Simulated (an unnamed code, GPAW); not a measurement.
# Ca3TiS (model structure): plasmons and their dispersion

Wanted: the plasmon energy of Ca3TiS (model structure) and how it moves with q. The structure is a model built here, which may or may not match a known phase. It was built so: All O replaced by S and Sn replaced by Ti in the Pm-3m structure of Ca3SnO. The cell is first relaxed with the unnamed code.

Main program and level: GPAW 26.7.0; DFT, PBE, plane-wave PAW (GPAW data sets), scalar-relativistic, RPA, finite momentum transfer.

Report form: the programs' logs are mostly left out.

## (1) Set-up

The structure is cubic, space group Pm-3m (No. 221). The conventional cell has a = 5.190 Å, b = 5.190 Å, c = 5.190 Å, α = 90.00°, β = 90.00°, γ = 90.00°. Ti has 12 Ca at 3.67 Å nearest. Ca has 2 S at 2.60 Å nearest. Nearest to S lie 6 Ca at 2.60 Å. All O replaced by S and Sn replaced by Ti in the Pm-3m structure of Ca3SnO. Farther neighbours and most contacts between anions are not listed.

## (2) Relaxation

Spectra hang on bond lengths, so the cell is first brought to its minimum.

This step: DFT, PBE, plane-wave PAW, default files, scalar-relativistic, relaxation (unnamed code).

File input.yaml:

```yaml
crystal:
  lattice:
    - [5.19012005, 0.0, 0.0]
    - [0.0, 5.19012005, 0.0]
    - [0.0, 0.0, 5.19012005]
  atoms:
    - { symbol: Ti, position: [0.0, 0.0, 0.0] }
    - { symbol: Ca, position: [0.5, 0.5, 0.0] }
    - { symbol: Ca, position: [0.5, 0.0, 0.5] }
    - { symbol: Ca, position: [0.0, 0.5, 0.5] }
    - { symbol: S, position: [0.5, 0.5, 0.5] }
kpoints:
  mp_grid: { grid: [5, 5, 5] }
scf:
  occupations: { method: fermi_dirac, width: 0.05 }
hamiltonian:
  xc: pbe
output:
  forces: true
  stress: true
  write_density: true
  write_potential: true
  elf: true
  volumetric_format: npy
relax:
  f_tol: 0.02
  max_steps: 50
  cell: {}
```

Run with:

```
$ dft run input.yaml --threads 1 --pin off --max-ram 4096MiB --backend cpu --events-out ev --progress --plain --runs-dir out
```

Run time: 9.5 s. Hardware: 1 thread of Arm Neoverse V2, shared host; peak memory 0.4 GiB.

Relaxation path:

| step | energy less that of the first step (eV) | largest force component (eV/Å) | pressure (GPa) | volume (Å³) |
| --- | --- | --- | --- | --- |
| 1 | 0.0000 | 0.0000 | 5.22 | 139.81 |
| 2 | -0.2642 | 0.0000 | 0.08 | 157.35 |
| 3 | -0.2643 | 0.0000 | 0.01 | 157.67 |
| 4* | -0.2652 | 0.0000 | 0.02 | 157.67 |

Relaxation steps marked * repeat the geometry before them on a plane-wave basis chosen anew for their cell, so energy and pressure can jump there.

The run keeps the 48 symmetry operations that it works with, so distortions that break them were not tested.

```
conventional cell, symmetrised  before  after   change
                         a (Å)   5.190  5.402   +4.1 %
                         b (Å)   5.190  5.402   +4.1 %
                         c (Å)   5.190  5.402   +4.1 %
              volume (Å³/atom)   27.96  31.53  +12.8 %
```

Final coordinates:

```xyz
5
Lattice="5.4023 0.0000 0.0000 0.0000 5.4023 0.0000 0.0000 0.0000 5.4023" Properties=species:S:1:pos:R:3 pbc="T T T"
Ti    0.0000    0.0000    0.0000
Ca    2.7012    2.7012    0.0000
Ca    2.7012    0.0000    2.7012
Ca    0.0000    2.7012    2.7012
S     2.7012    2.7012    2.7012
```

The relaxation ends with a pressure of 0.02 GPa.

## (3) Ground state

First the ground state: is it a metal or has it a gap?

This step: DFT, PBE, plane-wave PAW (GPAW data sets), scalar-relativistic, ground state (GPAW 26.7.0).

File gs.py:

```python
from ase import Atoms
from ase.dft.bandgap import bandgap
from gpaw import GPAW, PW, FermiDirac

atoms = Atoms(['Ti', 'Ca', 'Ca', 'Ca', 'S'],
              cell=[[5.40233573, 0.00000000, 0.00000000],
                    [0.00000000, 5.40233573, 0.00000000],
                    [0.00000000, 0.00000000, 5.40233573]],
              scaled_positions=[[1.00000000, 1.00000000, 1.00000000],
                                [0.50000000, 0.50000000, 0.00000000],
                                [0.50000000, 1.00000000, 0.50000000],
                                [1.00000000, 0.50000000, 0.50000000],
                                [0.50000000, 0.50000000, 0.50000000]],
              pbc=[True, True, True])
atoms.calc = GPAW(mode=PW(450), xc='PBE', kpts={'size': (4, 4, 4), 'gamma': True},
                  occupations=FermiDirac(0.05), maxiter=150, txt='gs.txt')
print('energy (eV)', atoms.get_potential_energy())
print('Fermi level (eV)', atoms.calc.get_fermi_level())
print('valence electrons', atoms.calc.get_number_of_electrons())
print('gap (eV)', bandgap(atoms.calc, output=None)[0])
print('direct gap (eV)', bandgap(atoms.calc, direct=True, output=None)[0])
atoms.calc.write('gs.gpw')
```

Run with:

```
$ OMP_NUM_THREADS=1 python gs.py
```

This step gave:

- energy: -17.79 eV
- Fermi energy: 4.314 eV
- electrons: 48

There are states at the Fermi level within the smearing, so the occupations stay smeared.

## (4) Bands for the response

At the fixed density, many empty bands are solved on the mesh of the response, since the spectrum sums over them.

This step: DFT, PBE, plane-wave PAW (GPAW data sets), scalar-relativistic, bands at fixed density (GPAW 26.7.0).

File nscf.py:

```python
from ase.dft.bandgap import bandgap
from gpaw import GPAW, FermiDirac

calc = GPAW('gs.gpw').fixed_density(kpts={'size': (6, 6, 6), 'gamma': True}, nbands=81, convergence={'bands': 75},
                                    occupations=FermiDirac(0.05), txt='nscf.txt')
print('gap (eV)', bandgap(calc, output=None)[0])
print('direct gap (eV)', bandgap(calc, direct=True, output=None)[0])
print('top band over the Fermi level (eV)', min(calc.get_eigenvalues(kpt=k)[74] for k in range(len(calc.get_ibz_k_points()))) - calc.get_fermi_level())
calc.write('full.gpw', mode='all')
```

Run with:

```
$ OMP_NUM_THREADS=1 python nscf.py
```

## (5) Loss at finite momentum

At finite momentum transfer the loss function −Im 1/ε shows plasmons and single-particle transitions.

This step: DFT, PBE, plane-wave PAW (GPAW data sets), scalar-relativistic, RPA, finite momentum transfer (GPAW 26.7.0).

File eels.py:

```python
import numpy as np
from gpaw.response.df import DielectricFunction

df = DielectricFunction('full.gpw', frequencies={'type': 'nonlinear', 'domega0': 0.03, 'omega2': 8},
                        ecut=50,
                        eta=0.1,
                        nbands=75,
                        txt='df.txt')
for i, q_c in enumerate([[0.0000000000, 0.0000000000, 0.1666666667], [0.0000000000, 0.0000000000, 0.3333333333], [0.0000000000, 0.0000000000, 0.5000000000], [0.0000000000, 0.0000000000, 0.6666666667], [0.0000000000, 0.0000000000, 1.0000000000]]):
    df.get_eels_spectrum(xc='RPA', q_c=np.array(q_c), filename=f'eels_{i}.csv')
```

Run with:

```
$ OMP_NUM_THREADS=1 python eels.py
```

Read-outs, printed or worked out from the files:

- centre of weight of the strongest loss peak in the window: 11.71 eV

The loss function −Im 1/ε(q,E) has structure finer than the step of the table below, so its rows give means over 1 eV, whole bins alone (the curve runs from 0 to 17.5 eV). Peaks (eV: height): q = 0.19 Å⁻¹ 6.8: 0.741, 11.6: 2.58, 13.4: 1.14; q = 0.39 Å⁻¹ 11.6: 2.08; q = 0.58 Å⁻¹ 9.4: 0.923, 11.4: 1.63, 12.8: 1.30; q = 0.78 Å⁻¹ 11.8: 1.55.

The momentum lies along (0.00, 0.00, 1.00); shown as far as the bands summed reach, 17 eV; sum at mesh points, not converged in k. Loss function −Im 1/ε(q,E) against energy loss; means over each step:

```csv
energy loss (eV),q = 0.19 Å⁻¹,q = 0.39 Å⁻¹,q = 0.58 Å⁻¹,q = 0.78 Å⁻¹
1,0.0585,0.0715,0.0776,0.0740
2,0.155,0.137,0.114,0.0990
3,0.192,0.163,0.154,0.149
4,0.233,0.224,0.193,0.179
5,0.244,0.261,0.273,0.266
6,0.519,0.442,0.393,0.356
7,0.554,0.521,0.386,0.340
8,0.521,0.638,0.613,0.490
9,0.658,0.719,0.788,0.605
10,0.968,0.819,0.806,0.814
11,1.57,1.51,1.30,1.06
12,2.07,1.64,1.33,1.23
13,0.968,1.04,0.915,0.792
14,0.609,0.610,0.625,0.604
15,0.488,0.492,0.508,0.537
16,0.374,0.408,0.434,0.450
```

## (6) Loss with ALDA

ALDA on top of RPA lets exchange and correlation respond too.

This step: DFT, PBE, plane-wave PAW (GPAW data sets), scalar-relativistic, linear-response TDDFT with the ALDA kernel, finite momentum transfer (GPAW 26.7.0).

File eels.py:

```python
import numpy as np
from gpaw.response.df import DielectricFunction

df = DielectricFunction('full.gpw', frequencies={'type': 'nonlinear', 'domega0': 0.03, 'omega2': 8},
                        ecut=50,
                        eta=0.1,
                        nbands=75,
                        txt='df.txt')
for i, q_c in enumerate([[0.0000000000, 0.0000000000, 0.3333333333], [0.0000000000, 0.0000000000, 0.5000000000]]):
    df.get_eels_spectrum(xc='ALDA', q_c=np.array(q_c), filename=f'eels_{i}.csv')
```

Run with:

```
$ OMP_NUM_THREADS=1 python eels.py
```

This step gave:

* centre of weight of the strongest loss peak in the window: 11.38 eV

The momentum lies along (0.00, 0.00, 1.00); shown as far as the bands summed reach, 17 eV; sum at mesh points, not converged in k. Table of loss function −Im 1/ε(q,E) by energy loss; read off at these points:

| energy loss (eV) | q = 0.39 Å⁻¹ | q = 0.58 Å⁻¹ |
| --- | --- | --- |
| 0.00 | 0 | 0 |
| 0.50 | 0.0355 | 0.0414 |
| 1.00 | 0.0809 | 0.105 |
| 1.50 | 0.103 | 0.0958 |
| 2.00 | 0.141 | 0.130 |
| 2.50 | 0.133 | 0.132 |
| 3.00 | 0.148 | 0.157 |
| 3.50 | 0.235 | 0.204 |
| 4.00 | 0.213 | 0.200 |
| 4.50 | 0.234 | 0.245 |
| 5.00 | 0.243 | 0.284 |
| 5.50 | 0.287 | 0.348 |
| 6.00 | 0.567 | 0.450 |
| 6.50 | 0.499 | 0.402 |
| 7.00 | 0.583 | 0.383 |
| 7.50 | 0.663 | 0.556 |
| 8.00 | 0.699 | 0.753 |
| 8.50 | 0.645 | 0.702 |
| 9.00 | 0.715 | 0.842 |
| 9.50 | 0.810 | 0.944 |
| 10.00 | 0.811 | 0.741 |
| 10.50 | 1.24 | 1.14 |
| 11.00 | 1.56 | 1.38 |
| 11.33 | 1.93 | 1.61 |
| 11.50 | 2.00 | 1.53 |
| 12.00 | 1.52 | 1.08 |
| 12.50 | 1.04 | 0.862 |
| 13.00 | 0.962 | 0.648 |
| 13.50 | 0.731 | 0.666 |
| 14.00 | 0.499 | 0.501 |
| 14.50 | 0.508 | 0.501 |
| 15.00 | 0.423 | 0.420 |
| 15.50 | 0.532 | 0.554 |
| 16.00 | 0.367 | 0.353 |
| 16.50 | 0.421 | 0.411 |
| 17.00 | 0.424 | 0.447 |

The loss function −Im 1/ε(q,E) (q = 0.39 Å⁻¹) has its highest peak at 11.6 eV.

## (7) What came out

| Property | Result |
| --- | --- |
| centre of weight of the strongest loss peak in the window (loss at finite momentum, q = 0.19 per Å) | 11.7 eV |
| centre of weight of the strongest loss peak in the window (loss with ALDA, q = 0.39 per Å) | 11.4 eV |

What this shows: At q = 0.19 Å⁻¹ the loss function has distinct maxima near 6.8 eV, 9.8 eV, 11.7 eV and 13.4 eV. Loss at finite momentum: the centre of weight of the main loss peak, taken over the points above half height, moves from 11.7 eV at q = 0.19 Å⁻¹ to 11.5 eV at 0.78 Å⁻¹. Heights and fine structure depend on the k-mesh and the broadening typed. The window ends at 17 eV, and stronger loss can lie above it. 

[Machine, clock and banner lines and Python warnings are left out of the logs.]

[Logs are printed without paths, hosts, clocks, repeated set-up lines and the standing remarks that a program may print on its own settings, such as how far it seeks lower states.]

[Hosts, paths, dates, database ids (printed as entryN), source tags and the programs' standing remarks are cut or masked in the printed files.]
